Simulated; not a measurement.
# Angle-resolved view of bilayer Nb2CS2, part 2 of 4

Wanted: the bands by layer, the work function or ionisation potential, and valence spectra of bilayer Nb2CS2.

DFT, PBEsol, plane-wave PAW, default files, scalar-relativistic (the session's first sound run).

So far, work function, upper face (eV): step 2 (relaxing the atoms) 5.83.

## Step 3: Layer-resolved bands, DOS and potential

The main run: bands along the zone's path, each state's share in the top and middle regions, the DOS and the planar potential.

input.yaml reads:

```yaml
crystal:
  lattice:
    - [3.269, 0.0, 0.0]
    - [-1.6345, 2.831037045, 0.0]
    - [0.0, 0.0, 29.239302]
  atoms:
    - { symbol: S, position: [0.6666666667, 0.3333333333, 0.7352270418] }
    - { symbol: Nb, position: [0.3333333333, 0.6666666667, 0.6798600392] }
    - { symbol: C, position: [0.0, 0.0, 0.6400770638] }
    - { symbol: Nb, position: [0.6666666667, 0.3333333333, 0.5998562337] }
    - { symbol: S, position: [0.3333333333, 0.6666666667, 0.5447795982] }
    - { symbol: S, position: [0.6666666667, 0.3333333333, 0.4552204018] }
    - { symbol: Nb, position: [0.3333333333, 0.6666666667, 0.4001437663] }
    - { symbol: C, position: [0.0, 0.0, 0.3599229362] }
    - { symbol: Nb, position: [0.6666666667, 0.3333333333, 0.3201399608] }
    - { symbol: S, position: [0.3333333333, 0.6666666667, 0.2647729582] }
kpoints:
  mp_grid: { grid: [12, 12, 1] }
scf:
  occupations: { method: fermi_dirac, width: 0.02 }
  n_extra_bands: 10
hamiltonian:
  xc: pbesol
  pseudopotentials: { kind: paw }
output:
  forces: true
  write_potential: true
  volumetric_format: []
  efg: { contact_densities: true }
  dos:
    projected: true
    de: 0.05
    e_range: [-30, 12]
    method: { smearing: { sigma: 0.12, scheme: gaussian } }
  eigenstates:
    kpoints:
      - [0.33333333, 0.33333333, 0.0]
      - [0.31666667, 0.31666667, 0.0]
      - [0.3, 0.3, 0.0]
      - [0.28333333, 0.28333333, 0.0]
      - [0.26666667, 0.26666667, 0.0]
      - [0.25, 0.25, 0.0]
      # [... 40 more points ...]
      - [0.36666667, 0.26666667, 0.0]
      - [0.35, 0.3, 0.0]
    e_range: [-8.0, 6.0]
    unfold:
      supercell_matrix: [[1, 0, 0], [0, 1, 0], [0, 0, 1]]
      layers:
        axis: 3
        edges: [0.127971, 0.340031, 0.424741, 0.575259, 0.659968, 0.872028]
```

Started as:

```console
> dft run input.yaml --threads 2 --pin off --max-ram 6144MiB --backend cpu --events-out ev --progress --plain --runs-dir out
```

Numbers of over 12 decimals in the logs are rounded to 6 here.

The program printed:

```text
[...]
Nb: output.efg is read without spin–orbit coupling, which moves field gradients at and beside such atoms by some per cent and up to a factor of two; PAW files take it under magnetization.noncollinear and magnetization.spin_orbit
[...]
Crystal: 10 atoms, lattice volume = 270.600 Å³
Basis set: ecut = 420 eV, 5389 PW (Γ), exchange–correlation on 48×48×400 points (8 copies of the dense FFT grid, shifted against one another)
Bands: 52, of which v1, the nominal top of the filled ones, is band 42 counted from 1 (41 counted from 0)
Symmetry: 12 space group operations
[...]
k-points: 19 of 144
[...]
SCF iter   1: F=—  HF=-22024.444738 eV  |F-HF|=—  |Δ(HF+E_count)|=         —  Δρ=4.78e-3  dr2=8.68e-2  ethr=1.77e-3  ⟨swp⟩=9.4  Hψ=5072  notcnv=0
[...]
SCF iter   7: F=-22024.432701 eV  HF=-22024.432701 eV  |F-HF|=2.77e-8  |Δ(HF+E_count)|=   5.75e-8  Δρ=4.15e-6  dr2=9.09e-8  ethr=1.19e-10  ⟨swp⟩=17.3  Hψ=9746  notcnv=0
SCF 1 converged in 7 iterations: F = -22024.432701 eV  dr2 = 9.09e-8
[...]
NSCF: frozen V_eff on 48 k-points
[...]
SCF converged after 7 iterations
Free energy (F): -22024.432701 eV
[...]
Internal energy: -22024.427038 eV  (E = F + TS)
E sigma→0 (E₀):  -22024.429870 eV
Entropy (-TS):   -0.005663 eV (-0.566 meV/atom)
Fermi energy:    4.846825 eV
[...]
--- Forces (eV/Å), atoms counted from 1 ---
  atom   1  S      0.00000000    -0.00000000     0.05560695
  atom   2  Nb     0.00000000     0.00000000     0.23705470
  atom   3  C     -0.00000000    -0.00000000    -0.03103706
  atom   4  Nb     0.00000000    -0.00000000    -0.00074865
  atom   5  S      0.00000000     0.00000000    -0.01316153
  atom   6  S      0.00000000    -0.00000000     0.01316153
  atom   7  Nb     0.00000000     0.00000000     0.00074865
  atom   8  C      0.00000000     0.00000000     0.03103706
  atom   9  Nb     0.00000000    -0.00000000    -0.23705470
  atom  10  S     -0.00000000     0.00000000    -0.05560695
  max |Σ_I F_I| component: 6.94e-17 eV/Å
--- PAW observables at the nuclei: V_zz in 10²¹ V/m², potentials from the cell's mean, atoms counted from 1 ---
  atom   1  S  V_zz =    -4.009309   η = 0.0000   by run symmetry: allowed
            electrostatic potential = -1630.646246 V   contact ρ = 19703.663079 e/Å³
  atom   2  Nb V_zz =    -3.335157   η = 0.0000   by run symmetry: allowed
            electrostatic potential = -6129.649689 V   contact ρ = 540034.013395 e/Å³
  atom   3  C  V_zz =    +0.256091   η = 0.0000   by run symmetry: allowed
            electrostatic potential = -411.393258 V   contact ρ = 862.416431 e/Å³
  atom   4  Nb V_zz =    -3.390249   η = 0.0000   by run symmetry: allowed
            electrostatic potential = -6129.656944 V   contact ρ = 540033.619317 e/Å³
  atom   5  S  V_zz =    -2.336350   η = 0.0000   by run symmetry: allowed
            electrostatic potential = -1630.579303 V   contact ρ = 19704.089176 e/Å³
  atom   6  S  V_zz =    -2.336350   η = 0.0000   by run symmetry: allowed
            electrostatic potential = -1630.579303 V   contact ρ = 19704.089176 e/Å³
  atom   7  Nb V_zz =    -3.390249   η = 0.0000   by run symmetry: allowed
            electrostatic potential = -6129.656944 V   contact ρ = 540033.619317 e/Å³
  atom   8  C  V_zz =    +0.256091   η = 0.0000   by run symmetry: allowed
            electrostatic potential = -411.393258 V   contact ρ = 862.416431 e/Å³
  atom   9  Nb V_zz =    -3.335157   η = 0.0000   by run symmetry: allowed
            electrostatic potential = -6129.649689 V   contact ρ = 540034.013395 e/Å³
  atom  10  S  V_zz =    -4.009309   η = 0.0000   by run symmetry: allowed
            electrostatic potential = -1630.646246 V   contact ρ = 19703.663079 e/Å³
--- Band table (eV; the first three rows and the last of 19) ---
  k-point 0: bands = [... 38 lower, 4.0050, 4.0050, 4.6932, 4.7480, 4.7480, 4.8661, 4.8661, 5.1487, ... 6 higher]
  k-point 1: bands = [... 38 lower, 3.6700, 3.8303, 4.3775, 4.4454, 5.0035, 5.1220, 5.2237, 5.5192, ... 6 higher]
  k-point 2: bands = [... 38 lower, 3.3802, 3.5928, 3.8183, 3.9913, 5.2172, 5.3199, 5.5646, 5.8941, ... 6 higher]
  k-point 18: bands = [... 38 lower, 2.0986, 2.0986, 5.4493, 5.6714, 5.6714, 5.6979, 5.6979, 5.7615, ... 6 higher]
```

It took 24 s on 2 threads of Arm Neoverse V2, shared host; peak memory 0.78 GiB; 46 s of CPU time.

Numbers from this step:

```yaml
free_energy: -22024.4327 eV
energy_at_zero_smearing: -22024.4299 eV
smearing_term_ts: 0.005663 eV
fermi_energy: 4.847 eV
zero_of_energy: Fermi level
share_of_occupied_states_in_no_projected_shell: 0.0082 of the occupied states in the window
dos_at_the_fermi_level: 3.211 states/eV/cell
work_function_upper_face: 5.653 eV
work_function_lower_face: 5.653 eV
```

A(k,E), total over k along the path and E. Zero: Fermi level.

Ten even steps from '0' (0.0 eV⁻¹) to '9' (8.4 eV⁻¹), each cell a mean:
```
013223535652224534444455786200
130000023247875323357533213640
820000002320001233431000000159
575200000143235554100000000014
014665223447974200000000000120
000123665444444100000000001300
000000111226973431000000133000
000000003475258666533444310000
000001355652224557875433210000
001245656657975765567888742100
433444555432123344422333566434
665565333342223432231000024566
899642133310001233113332223788
543554652112121133424688887545
246677444321212346898777778952
765456521357775312565322221267
964455554320001233212344444459
134421223100000123341000000231
000000001222122321003300013200
000000000012222000000134431000
000000000000000000000000000000
000000000000000000000000000000
```
Columns: k along the path (Å⁻¹) from 0 to 3.03; rows upwards: E (eV) from -7.7 to 2.01.

A(k,E), top over k along the path and E. Zero: Fermi level.

Ten even steps from '0' (0.01 eV⁻¹) to '9' (2.27 eV⁻¹), each cell a mean:
```
012222433532123423333344564100
120000022235664222345422112530
510000001210001222330000000036
353100000132123433100000000012
002443212335753100000000000120
000012454333332100000000001200
000000001125652320000000022000
000000003354236555322333310000
000000244542123446774221100000
000136644546864654346888751000
012543455332123233322222357410
875456312332223321221000013588
999731133210000122112211112599
112332431001111023413567776421
123456322111111123586544445531
754445311124443211334311110147
433222342210001122100233333334
011110012100000122221000000110
000000000121112210001100012100
000000000011111000000022210000
000000000000000000000000000000
000000000000000000000000000000
```
Columns: k along the path (Å⁻¹) from 0 to 3.03; rows upwards: E (eV) from -7.7 to 2.01.

A(k,E), middle over k along the path and E. Zero: Fermi level.

Ten even steps from '_' (0.01 eV⁻¹) to '@' (2.66 eV⁻¹), each cell a mean:
```
____........::....::..______..::..................::..______
______________........::::::..........::::......____......__
::______________..::..______....::....__________________..--
::--::..__________..----::--==--::..______________________..
____::----::....::----##@@##--..________________________..__
________..::----::::----------..____________________....____
________________....::------::--::______________..::::______
______________..--==++--::--++==++++++----======--..________
__________::==++==++--::..::--====****++++==------::________
____::======++**++++==++##**==****++++##########++--==--..__
##**==----**++--==--::..__..::::------------====##**==--**##
::----++**--------::..........::::..::::..________--++==--::
::--++==--==::--::::..______..::::::....::::::::::::--**--::
%%++--==--::==--::....::::::....::::==::::::::::::::::::++%%
::++++------::....______..______..::----------------++##++::
++==--::::--::..____..........______::++==::..........::==++
##++====++--........__________......__..--++******++======##
__::--::..__..::..________________......______________::::__
________________....__________....______....______..::..____
____________________..........______________::::::::________
____________________________________________________________
____________________________________________________________
```
Columns: k along the path (Å⁻¹) from 0 to 3.03; rows upwards: E (eV) from -7.7 to 2.01.

Peaks of A(k,E) at the labelled points: for each region the eleven nearest the zero at most, each over 6 % of that point's highest, and the highest may be left out; weight and spread sum the levels within three half widths or 0.3 eV, so near peaks share levels. Peaks of the spectral function, the first 40 of 82 rows:

| point | weight on | E (eV) | A (1/eV) | weight near the peak | rms spread of levels (eV) |
| --- | --- | --- | --- | --- | --- |
| K | total | -5.26 | 14.86 | 5 | 0.058 |
| K | total | -4.84 | 9.649 | 3 | 0.072 |
| K | total | -3.98 | 8.826 | 2 | 0 |
| K | total | -3.64 | 8.867 | 4 | 0.144 |
| K | total | -3.34 | 10.75 | 5 | 0.15 |
| K | total | -3.22 | 10.5 | 4 | 0.073 |
| K | total | -2.74 | 8.388 | 2 | 0 |
| K | total | 0.62 | 6.034 | 6 | 0.098 |
| K | total | 0.84 | 18.08 | 6 | 0.098 |
| K | top | -5.26 | 1.742 | 0.482 | 0.04 |
| K | top | -4.84 | 3.687 | 0.951 | 0.032 |
| K | top | -3.98 | 0.514 | 0.077 | 0 |
| K | top | -3.64 | 1.722 | 1.122 | 0.134 |
| K | top | -3.34 | 4.074 | 1.893 | 0.123 |
| K | top | -3.22 | 4.548 | 1.713 | 0.073 |
| K | top | 0.62 | 1.111 | 1.152 | 0.097 |
| K | top | 0.84 | 3.44 | 1.152 | 0.097 |
| K | middle | -5.3 | 2.995 | 1.329 | 0.076 |
| K | middle | -5.16 | 3.618 | 1.329 | 0.076 |
| K | middle | -4.7 | 2.688 | 0.688 | 0.049 |
| K | middle | -3.98 | 4.87 | 1.197 | 0 |
| K | middle | -3.64 | 0.808 | 0.146 | 0.091 |
| K | middle | -2.74 | 5.145 | 1.297 | 0 |
| K | middle | 0.6 | 0.938 | 0.574 | 0.109 |
| K | middle | 0.84 | 1.851 | 0.698 | 0.115 |
| Γ | total | -4.74 | 16.02 | 4 | 0.002 |
| Γ | total | -4.16 | 4.364 | 1 | 0 |
| Γ | total | -3.16 | 4.215 | 1 | 0 |
| Γ | total | -2.1 | 15.95 | 5 | 0.059 |
| Γ | total | -1.1 | 5.632 | 5 | 0.106 |
| Γ | total | -0.86 | 16.22 | 5 | 0.106 |
| Γ | total | -0.1 | 13.62 | 5 | 0.07 |
| Γ | total | 0 | 12.04 | 5 | 0.07 |
| Γ | total | 0.3 | 5.205 | 3 | 0.133 |
| Γ | total | 1.52 | 15.97 | 4 | 0.002 |
| Γ | top | -6.36 | 0.901 | 0.216 | 0 |
| Γ | top | -4.74 | 2.284 | 0.568 | 0.002 |
| Γ | top | -4.16 | 0.783 | 0.181 | 0 |
| Γ | top | -3.16 | 1.236 | 0.298 | 0 |
| Γ | top | -2.1 | 3.797 | 1.222 | 0.062 |

The DOS has structure finer than the step of the table below, so its rows give means over 1 eV, whole bins alone (the curve runs from -15.9 to 1.82 eV). Peaks (eV: height): total -12.4: 9.10, -5.2: 8.72, -4.5: 14.8, -2.3: 9.45; S 3p -5.3: 3.91, -4.5: 3.94, -3.2: 3.49, -2.2: 5.72; Nb 4d -4.5: 6.06, -2.6: 2.94, 1.0: 2.78, 1.6: 7.30; C 2p -4.5: 4.22; S 3s -12.3: 7.09.

* holds the states left over by the projection beside any projected weight of its own. DOS against E, zero at the Fermi level; means over each step; 7 of 8 lines; values in states/eV/cell:

| E (eV) | total | S 3p | Nb 4d | C 2p | S 3s | C 2s | Nb 5s |
| --- | --- | --- | --- | --- | --- | --- | --- |
| -15 | 0 | 0 | 0 | 0 | 0 | 0 | 0 |
| -14 | 0.544 | 0.00796 | 0.00960 | 0.00167 | 0.328 | 0.0106 | 0.182 |
| -13 | 4.01 | 0.0930 | 0.386 | 0.0167 | 2.86 | 0.0437 | 0.570 |
| -12 | 3.44 | 0.0512 | 0.562 | 0.00542 | 2.66 | 0.0287 | 0.0989 |
| -11 | 3.99 | 0.0205 | 0.909 | 0.00726 | 0.370 | 2.18 | 0.357 |
| -10 | 0.00468 | 2.2e-5 | 8.4e-4 | 0 | 8.4e-4 | 0.00268 | 1.1e-4 |
| -9 | 0 | 0 | 0 | 0 | 0 | 0 | 0 |
| -8 | 0 | 0 | 0 | 0 | 0 | 0 | 0 |
| -7 | 0.359 | 0.0887 | 0.137 | 0.0812 | 0.00627 | 9.7e-4 | 0.0408 |
| -6 | 3.31 | 0.740 | 1.21 | 0.895 | 0.104 | 0.0113 | 0.301 |
| -5 | 7.63 | 2.77 | 2.64 | 1.66 | 0.111 | 0.0223 | 0.286 |
| -4 | 9.51 | 2.97 | 3.72 | 2.36 | 0.127 | 0.0372 | 0.0592 |
| -3 | 7.06 | 3.92 | 2.31 | 0.411 | 0.175 | 0.0466 | 0.0528 |
| -2 | 7.33 | 4.42 | 2.06 | 0.396 | 0.178 | 0.0664 | 0.0653 |
| -1 | 3.64 | 1.66 | 1.48 | 0.363 | 0.0267 | 0.0109 | 0.0173 |
| 0 | 2.84 | 0.959 | 1.56 | 0.233 | 0.0104 | 0.00739 | 0.0100 |
| 1 | 3.01 | 0.568 | 2.16 | 0.176 | 0.0157 | 0.00996 | 0.0176 |

Sums over each group's atoms; a table of it gives point samples, which can step over narrow peaks. DOS of the group against E, zero at the Fermi level; 7 of 12 lines; values in states/eV:

| E (eV) | other layers: Nb 4d | other layers: S 3p | layer 1: S 3p | layer 2: Nb 4d | other layers: S 3s | layer 3: C 2p | other layers: C 2p |
| --- | --- | --- | --- | --- | --- | --- | --- |
| -15 | 0 | 0 | 0 | 0 | 0 | 0 | 0 |
| -14 | 0.00454 | 0.00389 | 2.1e-4 | 1.9e-4 | 0.258 | 5.1e-4 | 5.1e-4 |
| -13 | 0.189 | 0.0748 | 0.0200 | 0.0481 | 1.91 | 0.00976 | 0.00976 |
| -12 | 0.153 | 0.0110 | 0.00491 | 0.0812 | 0.759 | 5.7e-4 | 5.7e-4 |
| -11 | 1.38 | 0.0273 | 0.00878 | 0.463 | 0.450 | 0.00794 | 0.00794 |
| -10 | 0 | 0 | 0 | 0 | 0 | 0 | 0 |
| -9 | 0 | 0 | 0 | 0 | 0 | 0 | 0 |
| -8 | 0 | 0 | 0 | 0 | 0 | 0 | 0 |
| -7 | 0.00839 | 0.00614 | 0.00127 | 0.00253 | 2.3e-4 | 0.00312 | 0.00312 |
| -6 | 1.01 | 0.631 | 0.134 | 0.318 | 0.0906 | 0.476 | 0.476 |
| -5 | 1.62 | 1.92 | 0.500 | 0.549 | 0.0924 | 0.697 | 0.697 |
| -4 | 2.56 | 2.11 | 0.629 | 0.895 | 0.0810 | 1.22 | 1.22 |
| -3 | 1.34 | 2.23 | 0.938 | 0.393 | 0.117 | 0.150 | 0.150 |
| -2 | 1.60 | 3.76 | 1.41 | 0.567 | 0.156 | 0.236 | 0.236 |
| -1 | 1.11 | 1.49 | 0.505 | 0.387 | 0.0237 | 0.226 | 0.226 |
| 0 | 1.21 | 0.838 | 0.281 | 0.380 | 0.00645 | 0.157 | 0.157 |
| 1 | 1.94 | 0.541 | 0.192 | 0.647 | 0.0138 | 0.117 | 0.117 |

This run's widths, added to any smearing of the DOS itself: Gaussian 0.45 eV, Lorentzian 0.1 eV. Table of intensity by binding energy, zero at the Fermi level; values in % of the maximum within 13 eV:

| binding energy (eV) | 21.2 eV | 40.8 eV | 600 eV | 1486.7 eV | 8047.8 eV |
| --- | --- | --- | --- | --- | --- |
| -1 | 0.496 | 0.464 | 0.626 | 0.410 | 0.116 |
| 0 | 11.6 | 10.7 | 13.6 | 8.91 | 2.08 |
| 1 | 30.1 | 27.7 | 37.5 | 24.0 | 5.88 |
| 2 | 49.7 | 44.4 | 73.2 | 46.6 | 13.8 |
| 3 | 47.7 | 42.7 | 67.0 | 43.2 | 12.5 |
| 4 | 78.9 | 78.4 | 81.7 | 53.3 | 13.9 |
| 5 | 56.8 | 55.2 | 63.0 | 41.3 | 13.0 |
| 6 | 28.2 | 28.3 | 29.1 | 20.2 | 8.23 |
| 7 | 2.51 | 2.50 | 2.75 | 1.90 | 0.768 |
| 8 | 0.430 | 0.471 | 0.596 | 0.435 | 0.216 |
| 9 | 0.287 | 0.381 | 0.543 | 0.428 | 0.269 |
| 10 | 0.491 | 0.856 | 1.26 | 1.02 | 0.689 |
| 11 | 20.9 | 38.8 | 51.4 | 39.0 | 23.2 |
| 12 | - | 14.8 | 40.1 | 42.0 | 41.3 |
| 13 | - | 13.6 | 45.5 | 49.9 | 53.9 |
| 14 | - | 1.29 | 5.58 | 6.46 | 7.73 |
| 15 | - | 0.176 | 0.445 | 0.455 | 0.456 |

Maxima picked by a test of local sharpness, so broad peaks and shoulders can be missing; peaks within 0.45 eV of a curve's cut are left out. Valence peaks, by row:

| photon energy (eV) | binding energy (eV) | height (% of the maximum within 13 eV) | main shell | its share (%) |
| --- | --- | --- | --- | --- |
| 21.2 | 4.4 | 100 | Nb 4d | 64.99 |
| 21.2 | 2.45 | 58.75 | Nb 4d | 65.64 |
| 21.2 | 1.1 | 30.39 | Nb 4d | 68.92 |
| 40.8 | 12.4 | 33.37 | S 3s | 52.05 |
| 40.8 | 11 | 39.36 | C 2s | 50.76 |
| 40.8 | 4.4 | 100 | Nb 4d | 60.69 |
| 40.8 | 2.4 | 52.1 | Nb 4d | 68.01 |
| 40.8 | 1.1 | 27.89 | Nb 4d | 69.96 |
| 600 | 12.4 | 94.6 | S 3s | 79.32 |
| 600 | 11 | 52.16 | C 2s | 44.38 |
| 600 | 4.4 | 100 | Nb 4d | 70.37 |
| 600 | 2.4 | 85.71 | Nb 4d | 48.49 |
| 1487 | 12.4 | 100 | S 3s | 86.22 |
| 1487 | 11 | 39.55 | C 2s | 38.84 |
| 1487 | 4.4 | 65.3 | Nb 4d | 73.18 |
| 1487 | 2.4 | 54.98 | Nb 4d | 51.39 |
| 8048 | 12.45 | 100 | S 3s | 94.24 |
| 8048 | 11.05 | 23.71 | S 3s | 39.46 |
| 8048 | 4.4 | 16.97 | Nb 4d | 57.93 |
| 8048 | 2.4 | 16.19 | Nb 4d | 35.94 |

The planar mean, electrostatic potential oscillates, so the rows of the table below give means over windows of 1 Å about each position, cut where the curve ends. Its maxima inside the range that stand out by 2 % of the span (Å: eV): 8.5: -5.65, 10.8: -9.46, 12.6: -5.84, 14.6: 4.17, 16.7: -5.84, 18.4: -9.46, 20.8: -5.65. Its minima: 7.9: -7.38, 9.4: -18.7, 11.7: -18.7, 13.2: -7.44, 16.1: -7.44, 17.5: -18.7, 19.9: -18.7, 21.3: -7.38.

From the Fermi level. The planar mean, electrostatic potential by z; means over each step:

| z (Å) | planar mean, electrostatic potential (eV) |
| --- | --- |
| 0 | 5.65 |
| 1 | 5.65 |
| 2 | 5.65 |
| 3 | 5.65 |
| 4 | 5.65 |
| 5 | 5.64 |
| 6 | 5.36 |
| 7 | 0.121 |
| 8 | -6.69 |
| 9 | -13.6 |
| 10 | -12.3 |
| 11 | -11.7 |
| 12 | -14.3 |
| 13 | -6.79 |
| 14 | -0.636 |
| 15 | 1.68 |
| 16 | -6.66 |
| 17 | -11.4 |
| 18 | -13.7 |
| 19 | -10.7 |
| 20 | -15.8 |
| 21 | -6.83 |
| 22 | -2.49 |
| 23 | 5.04 |
| 24 | 5.63 |
| 25 | 5.65 |
| 26 | 5.65 |
| 27 | 5.65 |
| 28 | 5.65 |
| 29 | 5.65 |

The intensity has structure finer than the step of the table below, so its rows give means over 1 eV, whole bins alone (the curve runs from -15.9 to 1.43 eV). Peaks (eV: height): S K-beta -2.4: 100.0; S K-beta, E along x -2.4: 92.1; S K-beta, E along y -2.4: 92.1; S K-beta, E along z -2.3: 116; S L2,3 -12.4: 99.7.

Shapes are the site's partial DOS without matrix elements, which overweights lines from ligand s bands. Intensity against emission energy less the core level's binding energy, zero at the Fermi level; means over each step; 7 of 10 lines; values in % of the unpolarised maximum:

| emission energy less the core level's binding energy (eV) | S K-beta | S K-beta, E along x | S K-beta, E along y | S K-beta, E along z | S L2,3 | Nb L-beta2 | C K |
| --- | --- | --- | --- | --- | --- | --- | --- |
| -15 | 0.366 | 0.359 | 0.359 | 0.379 | 0.210 | 3.46 | 0.0264 |
| -14 | 0.743 | 0.753 | 0.753 | 0.722 | 6.34 | 6.59 | 0.0953 |
| -13 | 2.06 | 1.98 | 1.98 | 2.21 | 47.9 | 14.5 | 0.505 |
| -12 | 1.68 | 1.35 | 1.35 | 2.34 | 42.7 | 19.6 | 0.223 |
| -11 | 1.14 | 1.04 | 1.04 | 1.33 | 6.23 | 19.6 | 0.268 |
| -10 | 1.06 | 1.04 | 1.04 | 1.08 | 0.340 | 12.4 | 0.0977 |
| -9 | 1.44 | 1.44 | 1.44 | 1.45 | 0.0873 | 9.61 | 0.146 |
| -8 | 2.44 | 2.46 | 2.46 | 2.41 | 0.0562 | 12.8 | 0.281 |
| -7 | 6.90 | 7.01 | 7.01 | 6.67 | 0.177 | 24.8 | 3.37 |
| -6 | 24.1 | 24.0 | 24.0 | 24.3 | 1.70 | 50.8 | 26.2 |
| -5 | 55.9 | 61.3 | 61.3 | 45.0 | 1.94 | 83.5 | 51.3 |
| -4 | 66.3 | 66.3 | 66.3 | 66.2 | 2.10 | 97.2 | 66.3 |
| -3 | 83.5 | 76.8 | 76.8 | 96.7 | 2.91 | 84.6 | 14.0 |
| -2 | 86.1 | 79.2 | 79.2 | 100.0 | 2.90 | 69.8 | 12.2 |
| -1 | 41.6 | 40.6 | 40.6 | 43.3 | 0.512 | 51.5 | 10.6 |
| 0 | 14.7 | 13.8 | 13.8 | 15.8 | 0.128 | 31.0 | 3.31 |

(Part 2 of 4 ends here.)

[Logs are printed without paths, hosts, clocks, repeated set-up lines and the standing remarks that a program may print on its own settings, such as how far it seeks lower states.]

[Hosts, paths, dates, database ids (printed as entryN), source tags and the programs' standing remarks are cut or masked in the printed files.]

[Maps of the electrostatic potential energy from the program leave out the sawtooth potential of an applied field or a dipole correction, so their vacuum need not be flat; work functions include it.]
